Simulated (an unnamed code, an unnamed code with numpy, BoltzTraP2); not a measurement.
# Strain and the band edges of K2Te, part 2 of 2

What does a small strain do to the gap and valleys of K2Te? The cell was relaxed beforehand at this level; its volume lies 8.1 % under that of the starting entry.

unnamed code; DFT LDA, scalar-relativistic, plane waves, PAW.

So far. Step 6 (Strained cell: along z, +0.5 %): At this level the gap is 2.13 eV on the k-mesh of the self-consistent run, which can miss the band edges. Step 7 (Strained cell: along z, -0.5 %): The run ends at a pressure of 0.08 GPa.

The database entry behind the starting cell differs from later determinations by our own check (0.1 to 0.3 % short, probably kX units), so it need not match the best structure at ambient conditions.

## (8) Strained cell: shear along [111], +0.5 %

A shear along [111] gives the trigonal potential and C44. The ions follow it, since the sublattices can shift against each other.

The cell differs from the one that the last finished run ended in (a 5.591 → 5.633 Å, b 5.591 → 5.633 Å, c 5.605 → 5.633 Å, α 59.9 → 59.3°, β 59.9 → 59.3°, γ 60.2 → 59.3°).

Contents of input.yaml:

```yaml
crystal:
  lattice:
    - [0.0396338819, 3.9832051302, 3.9832051302]
    - [3.9832051302, 0.0396338819, 3.9832051302]
    - [3.9832051302, 3.9832051302, 0.0396338819]
  atoms:
    - { symbol: K, position: [0.25, 0.25, 0.25] }
    - { symbol: K, position: [0.75, 0.75, 0.75] }
    - { symbol: Te, position: [0.0, 0.0, 0.0] }
kpoints:
  mp_grid: { grid: [6, 6, 6] }
hamiltonian:
  xc: lda
scf:
  occupations: { method: gaussian, width: 0.01 }
  n_extra_bands: 6
output:
  forces: true
  stress: true
  eigenvalues: true
  eigenstates:
    kpoints:
      - [0.0, 0.0, 0.0]
      - [0.0, -0.343810576, 0.343810576]
      - [-0.343810576, 0.0, 0.343810576]
      - [-0.343810576, 0.343810576, 0.0]
      - [-0.343810576, 0.312378848, -0.343810576]
      - [-0.343810576, -0.343810576, 0.312378848]
      - [0.312378848, -0.343810576, -0.343810576]
  write_potential: true
  volumetric_format: npy
relax:
  adjacent_minimum: "off"
  f_tol: 0.002
  max_steps: 30
```

Run with:

```console
> dft run input.yaml --threads 2 --pin off --max-ram 5120MiB --backend cpu --events-out ev --progress --plain --runs-dir out
```

Numbers of over 12 decimals in the logs are rounded to 6 here.

Log:

```text
[...]
k-point 31: bands = [... 13 lower, -5.6743, 2.0117, 2.8450, 2.8450, 6.9130, 7.4819, 7.8308, 7.8308, ... 2 higher]
--- Relaxed structure (3 steps of the walk, 3 accepted, 0 SCFs on fresh bases) ---
  F+E_penalty+E_count = -9822.82921110 eV   max|allowed force component| = 4.888e-4 eV/Å
  atoms:
    - { symbol: K, position: [0.248917, 0.248917, 0.248917] }
    - { symbol: K, position: [0.751083, 0.751083, 0.751083] }
    - { symbol: Te, position: [0, 0, 0] }
[key lines of the parts left out:]
SCF converged after 4 iterations
Free energy (F): -9822.829211 eV
Fermi energy:    3.917412 eV
P = ⅓ Tr σ = -0.0062 GPa (-0.062 kbar)
```

Wall time 4.5 s (2 threads of Intel Xeon 6975P-C (Granite Rapids), shared host); peak memory 0.45 GiB.

From the run's Fermi level; bands 1 to 17 are filled. Levels at the listed points:

```tsv
k1	k2	k3	band 15 (eV)	band 16 (eV)	band 17 (eV)	band 18 (eV)	band 19 (eV)	band 20 (eV)
0	0	0	-1.202	-1.169	-1.169	1.067	3.791	3.791
0	-0.3438	0.3438	-1.66	-1.485	-1.087	2.353	3.622	4.463
-0.3438	0	0.3438	-1.66	-1.485	-1.087	2.353	3.622	4.463
-0.3438	0.3438	0	-1.66	-1.485	-1.087	2.353	3.622	4.463
-0.3438	0.3124	-0.3438	-1.665	-1.493	-1.067	2.346	3.619	4.515
-0.3438	-0.3438	0.3124	-1.665	-1.493	-1.067	2.346	3.619	4.515
0.3124	-0.3438	-0.3438	-1.665	-1.493	-1.067	2.346	3.619	4.515
```

## (9) Strained cell: shear along [111], -0.5 %

The same strain reversed: the difference of the two runs gives the linear term.

The cell differs from the one that the last finished run ended in (a 5.633 → 5.577 Å, b 5.633 → 5.577 Å, c 5.633 → 5.577 Å, α 59.3 → 60.7°, β 59.3 → 60.7°, γ 59.3 → 60.7°).

input.yaml, as its differences from that of step 8:

```diff
@@ -2,5 +2,5 @@
   lattice:
-    - [0.0396338819, 3.9832051302, 3.9832051302]
-    - [3.9832051302, 0.0396338819, 3.9832051302]
-    - [3.9832051302, 3.9832051302, 0.0396338819]
+    - [-0.0396338819, 3.9435712483, 3.9435712483]
+    - [3.9435712483, -0.0396338819, 3.9435712483]
+    - [3.9435712483, 3.9435712483, -0.0396338819]
   atoms:
```

Log:

```text
[...]
Crystal: 3 atoms, lattice volume = 124.508 Å³
Basis set: ecut = 420 eV, 2427 PW (Γ)
Bands: 23, of which v1, the nominal top of the filled ones, is band 17 counted from 1 (16 counted from 0)
Symmetry: 12 space group operations
[...]
k-points: 32 of 216
[...]
k-point 31: bands = [... 13 lower, -5.6697, 2.0474, 2.8147, 2.8147, 6.9081, 7.4444, 7.7785, 7.7785, ... 2 higher]
--- Relaxed structure (3 steps of the walk, 3 accepted, 0 SCFs on fresh bases) ---
  F+E_penalty+E_count = -9822.82922257 eV   max|allowed force component| = 1.829e-4 eV/Å
  atoms:
    - { symbol: K, position: [0.251207, 0.251207, 0.251207] }
    - { symbol: K, position: [0.748793, 0.748793, 0.748793] }
    - { symbol: Te, position: [0, 0, 0] }
[key lines of the parts left out:]
SCF converged after 4 iterations
Free energy (F): -9822.829223 eV
Fermi energy:    3.917492 eV
P = ⅓ Tr σ = -0.0066 GPa (-0.066 kbar)
```

The job ended after 4.3 s (2 threads; peak memory 0.46 GiB).

From the run's Fermi level; bands 1 to 17 are filled. Levels at the listed points:

```tsv
k1	k2	k3	band 15 (eV)	band 16 (eV)	band 17 (eV)	band 18 (eV)	band 19 (eV)	band 20 (eV)
0	0	0	-1.19	-1.19	-1.157	1.067	3.791	3.791
0	-0.3438	0.3438	-1.665	-1.493	-1.067	2.346	3.617	4.517
-0.3438	0	0.3438	-1.665	-1.493	-1.067	2.346	3.617	4.517
-0.3438	0.3438	0	-1.665	-1.493	-1.067	2.346	3.617	4.517
-0.3438	0.3124	-0.3438	-1.66	-1.484	-1.087	2.353	3.623	4.461
-0.3438	-0.3438	0.3124	-1.66	-1.484	-1.087	2.353	3.623	4.461
0.3124	-0.3438	-0.3438	-1.66	-1.484	-1.087	2.353	3.623	4.461
```

## (10) Deformation potentials

Levels of different cells share no zero. Differences between bands need none; single edges are taken against the potential at the nuclei and a deep semicore band.

This step: DFT LDA, scalar-relativistic, plane waves, PAW (unnamed code with numpy post-processing).

This step gave:

```
bulk modulus                            : 16.8 GPa
conduction volume potential             : -1.827 eV, from the deepest semicore band
valence volume potential                : 0.339 eV, from the deepest semicore band
C11                                     : 26.9 GPa
C12                                     : 11.7 GPa
C44                                     : 7.4 GPa
volume deformation potential of the gap : -2.166 eV, dE_gap/dlnV
pressure coefficient of the gap         : 129 meV/GPa
```

Central differences at +-0.005; hydro per unit volume strain; trig: xy = yz = xz; mean over a degenerate set; potential at the nuclei: smooth potential under a Gaussian of 0.2 Å, mean over atoms; neither reference gives absolute potentials. Deformation, by row:

```tsv
strain	band	point	kx (Å⁻¹)	ky (Å⁻¹)	kz (Å⁻¹)	dE/d(strain), from the electrostatic potential at the nuclei (eV)	the same from the deepest semicore band (eV)	lowest branch less the mean (eV)	highest branch less the mean (eV)
hydro	conduction	Γ	0	0	0	-0.601	-1.827	-	-
hydro	valence	Γ-K 0.92	0	0.545	-0.545	1.564	0.339	-	-
zz	conduction	Γ	0	0	0	-0.599	-1.823	-	-
zz	valence	Γ-K 0.92	0	0.545	-0.545	1.003	-0.221	-	-
zz	valence	Γ-K 0.92	0.545	-0.545	0	2.677	1.453	-	-
trig	conduction	Γ	0	0	0	-0.008	0.028	-	-
trig	valence	Γ-K 0.92	0	0.545	-0.545	-2.063	-2.028	-	-
trig	valence	Γ-K 0.92	-0.545	0	-0.545	2.046	2.082	-	-
```

One per cent more volume, by uniform scaling, moves the gap of 2.14 eV by -22 meV.

## (11) Summary of results

* bulk modulus: 16.8 GPa
* conduction volume potential: -1.827 eV, from the deepest semicore band
* valence volume potential: 0.339 eV, from the deepest semicore band
* C11: 26.9 GPa
* C12: 11.7 GPa
* C44: 7.4 GPa
* volume deformation potential of the gap: -2.166 eV, dE_gap/dlnV
* pressure coefficient of the gap: 129 meV/GPa

The gap changes by -2.17 eV per unit of uniform volume strain, and by 129 meV per GPa of hydrostatic pressure. Uniform shrinking of the cell opens the gap. Differences between bands need no reference. Shifts of a single edge depend on the reference, and neither one used here is absolute. Spin–orbit coupling is left out, which can shift and split bands of the heavier elements. A valley off the symmetry points is so flat that its masses mean little at room temperature.

[Launcher and loader lines and one remark on files are left out of these logs.]

[Logs are printed without paths, hosts, clocks, repeated set-up lines and the standing remarks that a program may print on its own settings, such as how far it seeks lower states.]

[Hosts, paths, dates, database ids (printed as entryN), source tags and the programs' standing remarks are cut or masked in the printed files.]
